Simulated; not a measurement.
## Mg_i (4-fold void) in MgH2 from one Python script

Aim: charge states, host run and transition levels of Mg_i (4-fold void) in MgH2 from one script on the program's Python interface. The model is a cell of 72 host atoms with 1 Mg put in.

Method: plane-wave PAW DFT, PBEsol; Python script: charge states of a defect supercell, host, and levels with image-charge correction and alignment.

## (1) Starting point

The cell holds 73 atoms: 25 Mg and 48 H. Its edges and angles: a = 8.954 Å, b = 8.954 Å, c = 9.023 Å, α = 90.0°, β = 90.0°, γ = 90.0°. It derives from MgH2 (space group P4_2/mnm). Nearest the centre at fractional (0.250, 0.000, 0.750): Mg73 at 0.00 Å, H33 at 1.79 Å, H36 at 1.79 Å, H16 at 1.79 Å, H17 at 1.79 Å, Mg31 at 2.36 Å, Mg14 at 2.36 Å, Mg50 at 2.36 Å.

Structure file:

```xyz
73
Lattice="8.9544 0.0000 0.0000 0.0000 8.9544 0.0000 0.0000 0.0000 9.0232" Properties=species:S:1:pos:R:3 pbc="T T T"
Mg    2.2386    2.2386    1.5039
Mg    0.0000    0.0000    0.0000
H     3.1141    3.1141    0.0000
H     3.6017    0.8755    1.5039
H     1.3631    1.3631    0.0000
H     0.8755    3.6017    1.5039
Mg    2.2386    2.2386    4.5116
Mg    0.0000    0.0000    3.0077
H     3.1141    3.1141    3.0077
H     3.6017    0.8755    4.5116
H     1.3631    1.3631    3.0077
H     0.8755    3.6017    4.5116
Mg    2.2386    2.2386    7.5194
Mg    0.0000    0.0000    6.0155
H     3.1141    3.1141    6.0155
H     3.6017    0.8755    7.5194
H     1.3631    1.3631    6.0155
H     0.8755    3.6017    7.5194
Mg    2.2386    6.7158    1.5039
Mg    0.0000    4.4772    0.0000
H     3.1141    7.5913    0.0000
H     3.6017    5.3527    1.5039
H     1.3631    5.8403    0.0000
H     0.8755    8.0789    1.5039
Mg    2.2386    6.7158    4.5116
Mg    0.0000    4.4772    3.0077
H     3.1141    7.5913    3.0077
H     3.6017    5.3527    4.5116
H     1.3631    5.8403    3.0077
H     0.8755    8.0789    4.5116
Mg    2.2386    6.7158    7.5194
Mg    0.0000    4.4772    6.0155
H     3.1141    7.5913    6.0155
H     3.6017    5.3527    7.5194
H     1.3631    5.8403    6.0155
H     0.8755    8.0789    7.5194
Mg    6.7158    2.2386    1.5039
Mg    4.4772    0.0000    0.0000
H     7.5913    3.1141    0.0000
H     8.0789    0.8755    1.5039
H     5.8403    1.3631    0.0000
H     5.3527    3.6017    1.5039
Mg    6.7158    2.2386    4.5116
Mg    4.4772    0.0000    3.0077
H     7.5913    3.1141    3.0077
H     8.0789    0.8755    4.5116
H     5.8403    1.3631    3.0077
H     5.3527    3.6017    4.5116
Mg    6.7158    2.2386    7.5194
Mg    4.4772    0.0000    6.0155
H     7.5913    3.1141    6.0155
H     8.0789    0.8755    7.5194
H     5.8403    1.3631    6.0155
H     5.3527    3.6017    7.5194
Mg    6.7158    6.7158    1.5039
Mg    4.4772    4.4772    0.0000
H     7.5913    7.5913    0.0000
H     8.0789    5.3527    1.5039
H     5.8403    5.8403    0.0000
H     5.3527    8.0789    1.5039
Mg    6.7158    6.7158    4.5116
Mg    4.4772    4.4772    3.0077
H     7.5913    7.5913    3.0077
H     8.0789    5.3527    4.5116
H     5.8403    5.8403    3.0077
H     5.3527    8.0789    4.5116
Mg    6.7158    6.7158    7.5194
Mg    4.4772    4.4772    6.0155
H     7.5913    7.5913    6.0155
H     8.0789    5.3527    7.5194
H     5.8403    5.8403    6.0155
H     5.3527    8.0789    7.5194
Mg    2.2386    0.0000    6.7674
```

Known beforehand: the electronic dielectric constant, (4.16, 4.16, 4.21), and the static one, (11.89, 11.89, 8.50), from a response run on this crystal (DFPT, PBEsol) at that run's own cell.

The cell's shortest repeat is 9.0 Å.

## (2) The script

The script is meant to run each charge state in one cell with one kind of occupations, so that the energies compare, and then the host's unit cell on the matching mesh, with a search for its band edges. The last call forms corrections, levels and formation energies from the saved runs.

Input file run.py:

```python
import dft as az
from dft.input_file.blocks import ChemicalPotentialInput, HostRunInput, PlaceLevelsInput

# Mg_i (4-fold void) in MgH2
STATES = [(-1, 1), (0, None), (1, 1), (2, None)]  # charge, total moment
EPSILON, STATIC = (4.16, 4.16, 4.21), (11.89, 11.89, 8.5)

host = (
    az.Lattice.of((4.47718515, 0.0, 0.0), (0.0, 4.47718515, 0.0), (0.0, 0.0, 3.0077407))
    .atom("Mg", (0.5, 0.5, 0.5))
    .atom("Mg", (0.0, 0.0, 0.0))
    .atom("H", (0.69554375, 0.69554375, 0.0))
    .atom("H", (0.80445625, 0.19554375, 0.5))
    .atom("H", (0.30445625, 0.30445625, 0.0))
    .atom("H", (0.19554375, 0.80445625, 0.5))
)
defect = (
    host.supercell(2, 2, 3)
    .atom("Mg", (0.5, 0.0, 2.25), symmetry=False)
)


def settings(calculation):
    return calculation.functional("pbesol").basis(420, xc_grid=2, grid_basis="typed")


runs = []
for charge, moment in STATES:
    name = f"q{charge:+d}_m{moment}.run"
    state = settings(defect.calculation()).kpoints(1, 1, 1, shift=(0.25, 0.25, 0.25)).occupations("fermi_dirac", width=0.01)
    state = state.charge(charge).scf(max_iterations=100)
    if moment is not None:
        state = state.spin("collinear", total=moment, lock="hard")
    state = state.charged_corrections(epsilon=EPSILON, static_epsilon=STATIC, defect_position=(0.25, 0.0, 0.75)).forces()
    state = state.relax(force_tolerance=0.02, max_steps=80, displacement_amplitude=0.05, displacement_seed=7802)
    try:
        outcome = state.band_table().checkpoint(write=name).run(threads=4, pin="off", max_ram="7360MiB")
    except (az.NonConvergedError, az.RefusalError) as failure:
        print(f"{name}: {type(failure).__name__}: {str(failure)[:300]}")
        continue
    report = outcome.report
    runs.append(name)
    print(f"{name}: F = {report['free_energy_ev']:.4f} eV, moment {report['magnetization_mub']:.3f}, {report['n_iterations']} iterations in the last SCF")

bulk = settings(host.calculation()).kpoints(2, 2, 3, shift=(0.25, 0.25, 0.25), path=["VBM", "CBM"], intervals=1).occupations("fixed").scf(self_checks="high").forces()
bulk = bulk.relax(force_tolerance=0.02)
outcome = bulk.basis(precision="f64").checkpoint(write="host.run").run(threads=4, pin="off", max_ram="7360MiB")
print(f"bulk: F = {outcome.report['free_energy_ev']:.4f} eV, band edges {outcome.report['band_edges_ev']}")

potentials = {
    "Mg": ChemicalPotentialInput(energy=-1912.05353, dataset="<sha256 of the dataset>"),  # hcp
}
levels = az.place_levels(PlaceLevelsInput(host=HostRunInput(run="host.run"), states=runs, chemical_potentials=potentials))
for level in levels.record.defects[0].levels:
    print(f"({level.upper_charge:+d}/{level.lower_charge:+d}) at {level.above_valence_ev:.3f} eV above the valence edge")
print(levels)
```

On the command line:

```sh
python run.py
```

Numbers of over 12 decimals in the logs are rounded to 6 here.

The log of the run:

```text
[... repeated set-up lines and file paths are left out, and long positions are rounded to six places ...]
DeckWarning: crystal.symmetry: narrowed to the stabiliser of the k-point mesh — unitary ops 16 → 4; [...]
q-1_m1.run: F = -48556.9514 eV, moment 1.000, 3 iterations in the last SCF
q+0_mNone.run: F = -48562.3238 eV, moment 0.000, 2 iterations in the last SCF
q+1_m1.run: F = -48568.1411 eV, moment 1.000, 5 iterations in the last SCF
q+2_mNone.run: F = -48573.9634 eV, moment 0.000, 5 iterations in the last SCF
bulk: F = -3887.7880 eV, band edges [1.964325, 5.705134]
(+2/+1) at 3.017 eV above the valence edge
(+1/+0) at 3.340 eV above the valence edge
(+0/-1) at 3.231 eV above the valence edge
(+2/+1) 3.017 eV above the valence edge, 0.457 eV under the conduction edge
(+1/0) 3.340 eV above the valence edge, 0.133 eV under the conduction edge; not on the lower envelope
(0/-1) 3.231 eV above the valence edge, 0.243 eV under the conduction edge; not on the lower envelope
(+1/-1) 3.285 eV above the valence edge, 0.188 eV under the conduction edge: charges between them are lowest nowhere
formation energy of charge +2: -3.171 eV with the Fermi level at the valence edge
formation energy of charge +1: -0.154 eV with the Fermi level at the valence edge
formation energy of charge 0: +3.186 eV with the Fermi level at the valence edge
formation energy of charge -1: +6.417 eV with the Fermi level at the valence edge
  edges by pbesol, gap 3.473 eV; the host is sampled to repeats of 12.66 Å
  the defect's cells are sampled to repeats of 12.66 Å, like sampling
  charge +2: -48572.6853 eV with its correction of +1.278 eV, at epsilon [11.89, 11.89, 8.5], aligned at sites: +0.2155 eV, mean over 36 atomic sites at or beyond 4.48 Å from the defect at [0.2500, 0.0000, 0.7500], with -0.000000 for the charge's moments and [...]
  charge +1: -48567.6663 eV with its correction of +0.475 eV, at epsilon [11.89, 11.89, 8.5], aligned at sites: +0.2631 eV, mean over 36 atomic sites at or beyond 4.48 Å from the defect at [0.2500, 0.0000, 0.7500], with +0.000000 for the charge's moments and [...]
  charge 0: +0.000 eV for its dipole among its images, +0.007 omitted
  charge -1: -48557.0907 eV with its correction of -0.139 eV, at epsilon [11.89, 11.89, 8.5], aligned at sites: +0.3510 eV, mean over 36 atomic sites at or beyond 4.48 Å from the defect at [0.2500, 0.0000, 0.7500], with +0.000000 for the charge's moments and [...]
  of states[3] (q+2_mNone.run): how wide its charge is, is not read beside other atoms or cores, and a band state would take no correction. [...]
  of states[2] (q+1_m1.run): how wide its charge is, is not read beside other atoms or cores, and a band state would take no correction. [...]
  of states[1] (q+0_mNone.run): its alignment with the host at atomic sites is doubtful: the mean over the far sites moves by -0.0824 eV from their farther parts to their nearer, more than 0.05 eV. [...]
  of states[0] (q-1_m1.run): how wide its charge is, is not read beside other atoms or cores, and a band state would take no correction. [...]
```

It took 15 min on 4 threads of Arm Neoverse V2, shared host; peak memory 0.39 GiB; 59 min of CPU time.

Formation energies (elemental references), with the Fermi level at the valence top and at the conduction bottom (gap 3.47 eV):

```
charge  at valence top (eV)  at conduction bottom (eV)
    +2                -3.17                       3.77
    +1                -0.15                       3.32
     0                 3.19                       3.19
    −1                 6.42                       2.94
```

```tsv
Fermi level (eV)	lowest formation energy (eV)
0.00	-3.17
0.32	-2.54
0.63	-1.91
0.95	-1.28
1.26	-0.65
1.58	-0.02
1.90	0.62
2.21	1.25
2.53	1.88
2.84	2.51
3.16	3.00
3.47	2.94
```

The lowest state changes at 3.02 eV (+2/+1) and 3.29 eV (+1/−1) above the valence top. The step +1/−1 skips a computed charge state: negative-U behaviour.

## (3) Results

| Quantity | Value |
| --- | --- |
| gap of the host | 3.47 eV |
| level (plus 2/plus 1) | 3.02 eV from the valence top |
| level (plus 1/0) | 3.34 eV from the valence top |
| level (0/minus 1) | 3.23 eV from the valence top |

**Reading.** Between neighbouring charges the script places (+2/+1) at 3.02, (+1/0) at 3.34 and (0/−1) at 3.23 eV above the valence top, in a gap of 3.47 eV. The image-charge corrections reach 1.28 eV. The edges that the host run prints, 3.74 eV apart, are those of its mesh; the gap comes from the search along the path. The program calls the alignment of potentials doubtful for this cell, and part of the corrections rests on it. Under elemental-reference conditions the lowest formation energy of the charges run is negative for Fermi levels from 0.00 to 1.58 eV. Only the listed charges were run, so further levels can't show. What this leaves open: one k-point off the zone centre stands for the whole zone; periodic copies of the defect are only 9.0 Å apart; PBEsol makes the gap too small and tends to spread out bound carriers.

[Logs are printed without paths, hosts, clocks, repeated set-up lines and the standing remarks that a program may print on its own settings, such as how far it seeks lower states.]

[Hosts, paths, dates, database ids (printed as entryN), source tags and the programs' standing remarks are cut or masked in the printed files.]

[For some hosts the program warned that the k-mesh of the response run may be too coarse for force constants and the static dielectric constant; such warnings are not shown here.]
